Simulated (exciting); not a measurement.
## Core excitons at the Mg K edge of MgSe

Aim: the Mg K absorption edge of MgSe with the electron–hole interaction treated explicitly, and what each term of the kernel does.

Main program and level: exciting sodium; X-ray absorption, core-level Bethe-Salpeter equation, exchange and statically screened direct term, Tamm-Dancoff, all-electron LAPW+lo LDA.

### 1. Starting point

It takes space group P6_3mc (No. 186, hexagonal). Conventional cell: a = 4.221 Å, b = 4.221 Å, c = 6.817 Å, α = 90.00°, β = 90.00°, γ = 120.00°. Nearest to Se lie 4 Mg at 2.57 to 2.58 Å. Mg has 4 Se at 2.57 to 2.58 Å nearest. Farther neighbours and most contacts between anions are not listed.

Coordinates:

```
Se Mg
1.0
     4.22147    0.00000    0.00000
    -2.11073    3.65590    0.00000
     0.00000    0.00000    6.81672
Se Mg
2 2
Cartesian
  0.0000 2.4373 2.5678
  2.1107 1.2186 5.9761
  0.0000 2.4373 6.8052
  2.1107 1.2186 3.3969
```

Differences between curves are given as r.m.s. difference over r.m.s. height.

### 2. The self-consistent potential

The species files are the program's own, with muffin-tin radii set in the input.

File input.xml:

```
<input>
  <title>MgSe</title>
  <structure speciespath="." autormt="false" epslat="1.0e-5">
    <crystal>
      <basevect>7.9774168758 0.0000000000 0.0000000000</basevect>
      <basevect>-3.9887084380 6.9086456711 0.0000000000</basevect>
      <basevect>0.0000000000 0.0000000000 12.8817297652</basevect>
    </crystal>
    <species speciesfile="Se.xml" rmt="2.300">
      <atom coord="0.3333333333 0.6666666667 0.3766877600"/>
      <atom coord="0.6666666667 0.3333333333 0.8766877600"/>
    </species>
    <species speciesfile="Mg.xml" rmt="2.300">
      <atom coord="0.3333333333 0.6666666667 0.9983122400"/>
      <atom coord="0.6666666667 0.3333333333 0.4983122400"/>
    </species>
  </structure>
  <groundstate do="fromscratch" xctype="LDA_PW" ngridk="4 4 2" rgkmax="7" gmaxvr="14" nempty="8" swidth="0.001" maxscl="100" epsengy="1e-5"/>
</input>
```

The run is started by

```bash
OMP_NUM_THREADS=1 mpirun -n 2 exciting
```

The log of the run:

```text
EXCITING SODIUM started
********************************************************************************
* Ground-state run starting from atomic densities                              *
********************************************************************************
+ Starting initialization                                                      +
 Lattice vectors (cartesian) :
      7.9774168758      0.0000000000      0.0000000000
     -3.9887084380      6.9086456711      0.0000000000
      0.0000000000      0.0000000000     12.8817297652
 Reciprocal lattice vectors (cartesian) :
      0.7876215328      0.4547335040     -0.0000000000
      0.0000000000      0.9094670079      0.0000000000
      0.0000000000     -0.0000000000      0.4877594408
 Unit cell volume                           :     709.9526605673
 Brillouin zone volume                      :       0.3493897935
 Species :    1 (Se)
     parameters loaded from                 :    Se.xml
     name                                   :    selenium
     nuclear charge                         :     -34.00000000
     electronic charge                      :      34.00000000
     atomic mass                            :  143935.27480000
     muffin-tin radius                      :       2.30000000
     # of radial points in muffin-tin       :     350
     atomic positions (lattice) :
       1 :   0.00000000  0.00000000  0.00000000
       2 :   0.33333333  0.66666667  0.50000000
 Species :    2 (Mg)
     parameters loaded from                 :    Mg.xml
     name                                   :    magnesium
     nuclear charge                         :     -12.00000000
     electronic charge                      :      12.00000000
     atomic mass                            :   44305.30463000
     muffin-tin radius                      :       2.30000000
     # of radial points in muffin-tin       :     300
     atomic positions (lattice) :
       1 :   0.00000000  0.00000000  0.62162448
       2 :   0.33333333  0.66666667  0.12162448
 Total number of atoms per unit cell        :       4
 Spin treatment                             :    spin-unpolarised
 Number of Bravais lattice symmetries       :      24
 Number of crystal symmetries               :      12
 k-point grid                               :       4    4    2
 Total number of k-points                   :       8
 k-point set is reduced with crystal symmetries
 R^MT_min * |G+k|_max (rgkmax)              :       7.00000000
 Species with R^MT_min                      :       1 (Se)
 Maximum |G+k| for APW functions            :       3.04347826
 Maximum |G| for potential and density      :      14.00000000
 G-vector grid sizes                        :      36    36    60
 Total number of G-vectors                  :   32871
 Maximum angular momentum used for
     APW functions                          :       8
     computing H and O matrix elements      :       8
     potential and density                  :       8
     inner part of muffin-tin               :       2
 Total nuclear charge                       :     -92.00000000
 Total electronic charge                    :      92.00000000
 Total core charge                          :      40.00000000
 Total valence charge                       :      52.00000000
 Number of empty states                     :       8
 Total number of valence states             :      35
 Maximum Hamiltonian size                   :     390
 Maximum number of plane-waves              :     346
 Total number of local-orbitals             :      44
 Exchange-correlation type                  :       3
     Perdew-Wang, Phys. Rev. B 45, 13244 (1992)
 Smearing scheme                            :    Gaussian
 Smearing width                             :       0.00100000
 Using multisecant Broyden potential mixing
+ Ending initialization                                                        +
********************************************************************************
* Groundstate module started                                                   *
********************************************************************************
 Output level for this task is set to normal
+ Self-consistent loop started                                                 +
 Density and potential initialised from atomic data
+ SCF iteration number :    1                                                  +
 Total energy                               :     -5261.20082140
 _______________________________________________________________
 Fermi energy                               :         0.06744031
 Kinetic energy                             :      5361.42671975
 Coulomb energy                             :    -10421.46479955
 Exchange energy                            :      -193.19043971
 Correlation energy                         :        -7.97230189
 DOS at Fermi energy (states/Ha/cell)       :         0.00000000
 Electron charges :
     core                                   :        40.00000000
     core leakage                           :         0.00023142
     valence                                :        52.00000000
     interstitial                           :         5.80903362
     charge in muffin-tin spheres :
                  atom     1    Se          :        32.56573135
                  atom     2    Se          :        32.56573135
                  atom     3    Mg          :        10.52975184
                  atom     4    Mg          :        10.52975184
     total charge in muffin-tins            :        86.19096638
     total charge                           :        92.00000000
 Estimated fundamental gap                  :         0.11256385
        valence-band maximum at    1      0.0000  0.0000  0.0000
     conduction-band minimum at    1      0.0000  0.0000  0.0000
[... further iterations ...]
| Convergence targets achieved. Performing final SCF iteration                 +
 Total energy                               :     -5253.41291110
 _______________________________________________________________
 Fermi energy                               :         0.08681664
 Kinetic energy                             :      5367.49184747
 Coulomb energy                             :    -10419.92854056
 Exchange energy                            :      -193.01320088
 Correlation energy                         :        -7.96301713
 DOS at Fermi energy (states/Ha/cell)       :         0.00000000
 Electron charges :
     core                                   :        40.00000000
     core leakage                           :         0.00023335
     valence                                :        52.00000000
     interstitial                           :         6.14764777
     charge in muffin-tin spheres :
                  atom     1    Se          :        32.32265713
                  atom     2    Se          :        32.32265713
                  atom     3    Mg          :        10.60351899
                  atom     4    Mg          :        10.60351899
     total charge in muffin-tins            :        85.85235223
     total charge                           :        92.00000000
 Estimated fundamental gap                  :         0.08794386
        valence-band maximum at    1      0.0000  0.0000  0.0000
     conduction-band minimum at    1      0.0000  0.0000  0.0000
+ Self-consistent loop stopped                                                 +
 STATE.OUT is written
********************************************************************************
* Groundstate module stopped                                                   *
********************************************************************************
 Total time spent (seconds)                 :        27.73
| EXCITING SODIUM stopped                                                      =
```

Elapsed: 28 s, on 2 MPI ranks of Arm Neoverse V1, shared host.

The mesh shows a gap of 2.39 eV. Core levels (Dirac, from the valence top):

| atom | level | energy (eV) |
| --- | --- | --- |
| Se | 2s1/2 | -1596.3 |
| Se | 2p1/2 | -1432.7 |
| Se | 2p3/2 | -1391.0 |
| Se | 3s1/2 | -204.9 |
| Se | 3p1/2 | -149.0 |
| Se | 3p3/2 | -143.1 |
| Mg | 1s1/2 | -1247.7 |

### 3. A richer basis for the empty states

Each species file gets more local orbitals, built from u and its energy derivative at 0.15 Ha and u at 0.9 Ha.

input.xml is that of step 2.

File SPECIES.xml, added lines:

```
<lo l="L">  <!-- L = 0, 1, 2 -->
  <wf matchingOrder="0" trialEnergy="0.1500" searchE="false"/>
  <wf matchingOrder="1" trialEnergy="0.1500" searchE="false"/>
  <wf matchingOrder="0" trialEnergy="0.9000" searchE="false"/>
</lo>
```

The run is started by

```bash
OMP_NUM_THREADS=1 mpirun -n 2 exciting
```

The log of the run:

```text
EXCITING SODIUM started
********************************************************************************
* Ground-state run starting from atomic densities                              *
********************************************************************************
+ Starting initialization                                                      +
[... lattice and species ...]
 Spin treatment                             :    spin-unpolarised
 Number of Bravais lattice symmetries       :      24
[...]
valence-band maximum at    1      0.0000  0.0000  0.0000
     conduction-band minimum at    1      0.0000  0.0000  0.0000
+ Self-consistent loop stopped                                                 +
 STATE.OUT is written
********************************************************************************
* Groundstate module stopped                                                   *
********************************************************************************
 Total time spent (seconds)                 :        25.03
| EXCITING SODIUM stopped                                                      =
[key lines of the parts left out:]
Total energy                               :     -5253.41378917
Fermi energy                               :         0.08704783
```

It took 27 s on 2 MPI ranks.

Against the first ground state the total energy moves by -6 meV an atom and the gap by 0.00 eV.

(Part 1 of 3 ends here.)

[Banner, clock and machine lines of the logs are left out without a mark of their own.]

[Logs are printed without paths, hosts, clocks, repeated set-up lines and the standing remarks that a program may print on its own settings, such as how far it seeks lower states.]

[Hosts, paths, dates, database ids (printed as entryN), source tags and the programs' standing remarks are cut or masked in the printed files.]
